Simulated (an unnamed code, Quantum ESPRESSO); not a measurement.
**TbAl3 (Pm-3m): what goes wrong in a phonon run**

Wanted: the program's answer to mistakes in the inputs for TbAl3 (Pm-3m).

Calculated with Quantum ESPRESSO 7.5; DFT PBEsol, scalar-relativistic, plane waves, PseudoDojo norm-conserving, 4f in core pseudopotentials.

This is a report of a sequence of runs, with most program output left out.

### 1. Set-up

The structure is cubic, space group Pm-3m (No. 221). The conventional cell has a = 4.217 Å, b = 4.217 Å, c = 4.217 Å, α = 90.00°, β = 90.00°, γ = 90.00°. Nearest to Tb lie 12 Al at 2.98 Å. Al has 8 Al at 2.98 Å and 4 Tb at 2.98 Å nearest. Farther neighbours are not listed.

As a file:

```cif
data_structure
_symmetry_space_group_name_H-M 'Pm-3m'
_symmetry_Int_Tables_number 221
_cell_length_a 4.2166
_cell_length_b 4.2166
_cell_length_c 4.2166
_cell_angle_alpha 90.000
_cell_angle_beta 90.000
_cell_angle_gamma 90.000
_cell_volume 74.97
loop_
_atom_site_label
_atom_site_type_symbol
_atom_site_symmetry_multiplicity
_atom_site_Wyckoff_symbol
_atom_site_fract_x
_atom_site_fract_y
_atom_site_fract_z
_atom_site_occupancy
Tb1 Tb 1 a 0.00000 0.00000 0.00000 1
Al1 Al 3 c 0.50000 0.50000 0.00000 1
```

### 2. Self-consistent run for the response

Perturbation theory inherits every error of the wavefunctions, so the threshold is set near the limit of the arithmetic. Occupations are smeared.

scf.in

```
 &control
    calculation='scf',
    prefix='x',
    outdir='./tmp',
    pseudo_dir='./pseudo',
    tprnfor=.true.,
    tstress=.true.,
 /
 &system
    ibrav=0,
    nat=4,
    ntyp=2,
    ecutwfc=42.0,
    input_dft='pbesol',
    occupations='smearing',
    smearing='mv',
    degauss=0.02,
 /
 &electrons
    conv_thr=1.0d-12,
    mixing_beta=0.7,
    electron_maxstep=100,
 /
ATOMIC_SPECIES
 Tb    158.9254  Tb.upf
 Al     26.9815  Al.upf
CELL_PARAMETERS angstrom
     4.216624352    0.000000000    0.000000000
     0.000000000    4.216624352    0.000000000
     0.000000000    0.000000000    4.216624352
ATOMIC_POSITIONS crystal
 Tb     0.000000000   0.000000000   0.000000000
 Al     0.500000000   0.500000000   0.000000000
 Al     0.500000000   0.000000000   0.500000000
 Al     0.000000000   0.500000000   0.500000000
K_POINTS automatic
 8 8 8 0 0 0
```

Started as:

```console
$ OMP_NUM_THREADS=1 mpirun -n 4 pw.x -nk 4 -in scf.in > scf.out
```

Run time: 9.7 s. Hardware: 4 MPI ranks of Arm Neoverse V1, shared host.

This step gave:

* volume per atom: 18.74 Å³
* pressure: -0.04700 GPa
* gap on the k-mesh: 0 eV

The cell stands at -0.047 GPa, close enough for phonons.

### 3. Zone-centre response

At q = 0 one unit cell holds all displacements; symmetry groups them into irreducible representations that are solved one by one. With smeared occupations no response to a homogeneous field can be asked.

ph.in

```
phonons
 &inputph
    prefix='x',
    outdir='./tmp',
    fildyn='g.dyn',
    tr2_ph=1.0d-18,
    alpha_mix(1)=0.4,
    nmix_ph=8,
 /
0.000000000 0.000000000 0.000000000
```

Started as:

```console
$ OMP_NUM_THREADS=1 mpirun -n 4 ph.x -nk 4 -in ph.in > ph.out
```

It took 2.6 min on 4 MPI ranks.

Numbers from this step:

- largest acoustic frequency at the zone centre before the sum rule: -4.06 cm⁻¹
- highest optical zone-centre mode (no LO-TO term): 283.1 cm⁻¹
- lowest optical zone-centre mode: 178.3 cm⁻¹

The acoustic modes at Γ come out as far as 4.1 cm⁻¹ from zero, where they should vanish, a small numerical error.

### 4. Self-consistent run for the response: a cutoff far too low

A fault is put into the input on purpose.

scf.in: that of step 2 with these lines changed.

```diff
@@ -12,3 +12,3 @@
     ntyp=2,
-    ecutwfc=42.0,
+    ecutwfc=6.0,
     input_dft='pbesol',
@@ -19,5 +19,5 @@
  &electrons
-    conv_thr=1.0d-12,
+    conv_thr=1.0d-10,
     mixing_beta=0.7,
-    electron_maxstep=100,
+    electron_maxstep=60,
  /
```

Started as:

```console
$ OMP_NUM_THREADS=1 mpirun -n 4 pw.x -nk 4 -in scf.in > scf.out
```

Elapsed: 1.1 s, on 4 MPI ranks.

The run ended normally, but on settings that are not sound.

The fault: a cutoff far too low; the pressure is -128.8 GPa against -0.04700 GPa in the sound run.

The basis can't describe the potentials; the cutoff belongs at or above the value recommended for the files.

### 5. Linear response at Γ: a cutoff far too low

The response is run on the faulty ground state of the step before.

It starts from a fresh copy of the ground state of step 4.

ph.in

```
phonons
 &inputph
    prefix='x',
    outdir='./tmp',
    fildyn='b.dyn',
    tr2_ph=1.0d-18,
    alpha_mix(1)=0.4,
    nmix_ph=8,
    niter_ph=50,
 /
0.000000000 0.000000000 0.000000000
```

Started as:

```console
$ OMP_NUM_THREADS=1 mpirun -n 4 ph.x -nk 4 -in ph.in > ph.out
```

It took 7 s on 4 MPI ranks; 28 s of CPU time.

The program raised no error, yet the settings are not those of a careful run.

The fault: a cutoff far too low; the modes run from -37 to 306 cm⁻¹, where the sound run has -4 to 283 cm⁻¹.

The basis can't describe the potentials; the cutoff belongs at or above the value recommended for the files.

### 6. Ground state: a cutoff typed in eV

scf.in: that of step 4 with these lines changed.

```diff
@@ -12,3 +12,3 @@
     ntyp=2,
-    ecutwfc=6.0,
+    ecutwfc=571,
     input_dft='pbesol',
```

Started as:

```console
$ OMP_NUM_THREADS=1 mpirun -n 4 pw.x -nk 4 -in scf.in > scf.out
```

Elapsed: 90 s, on 4 MPI ranks.

The run was cut off at its time limit.

The fault: a cutoff typed in eV.

pw.x reads Rydberg, so the basis is 13.6 times higher in energy and about 50 times larger than meant.

### 7. Summary of results

| Item | Value |
| --- | --- |
| A cutoff far too low (pw.x) | ran to the end; the pressure is -128.8 GPa against -0.04700 GPa in the sound run |
| A cutoff far too low (ph.x) | ran to the end; the modes run from -37 to 306 cm⁻¹, where the sound run has -4 to 283 cm⁻¹ |
| A cutoff typed in eV (pw.x) | cut off at the time limit |

It runs on without an error for a cutoff far too low; there the results, not the exit status, have to be read. With a cutoff typed in eV the run met its time limit without a result.

[Host names and launcher messages were left out of these logs when they were recorded.]

[Logs are printed without paths, hosts, clocks, repeated set-up lines and the standing remarks that a program may print on its own settings, such as how far it seeks lower states.]

[Hosts, paths, dates, database ids (printed as entryN), source tags and the programs' standing remarks are cut or masked in the printed files.]
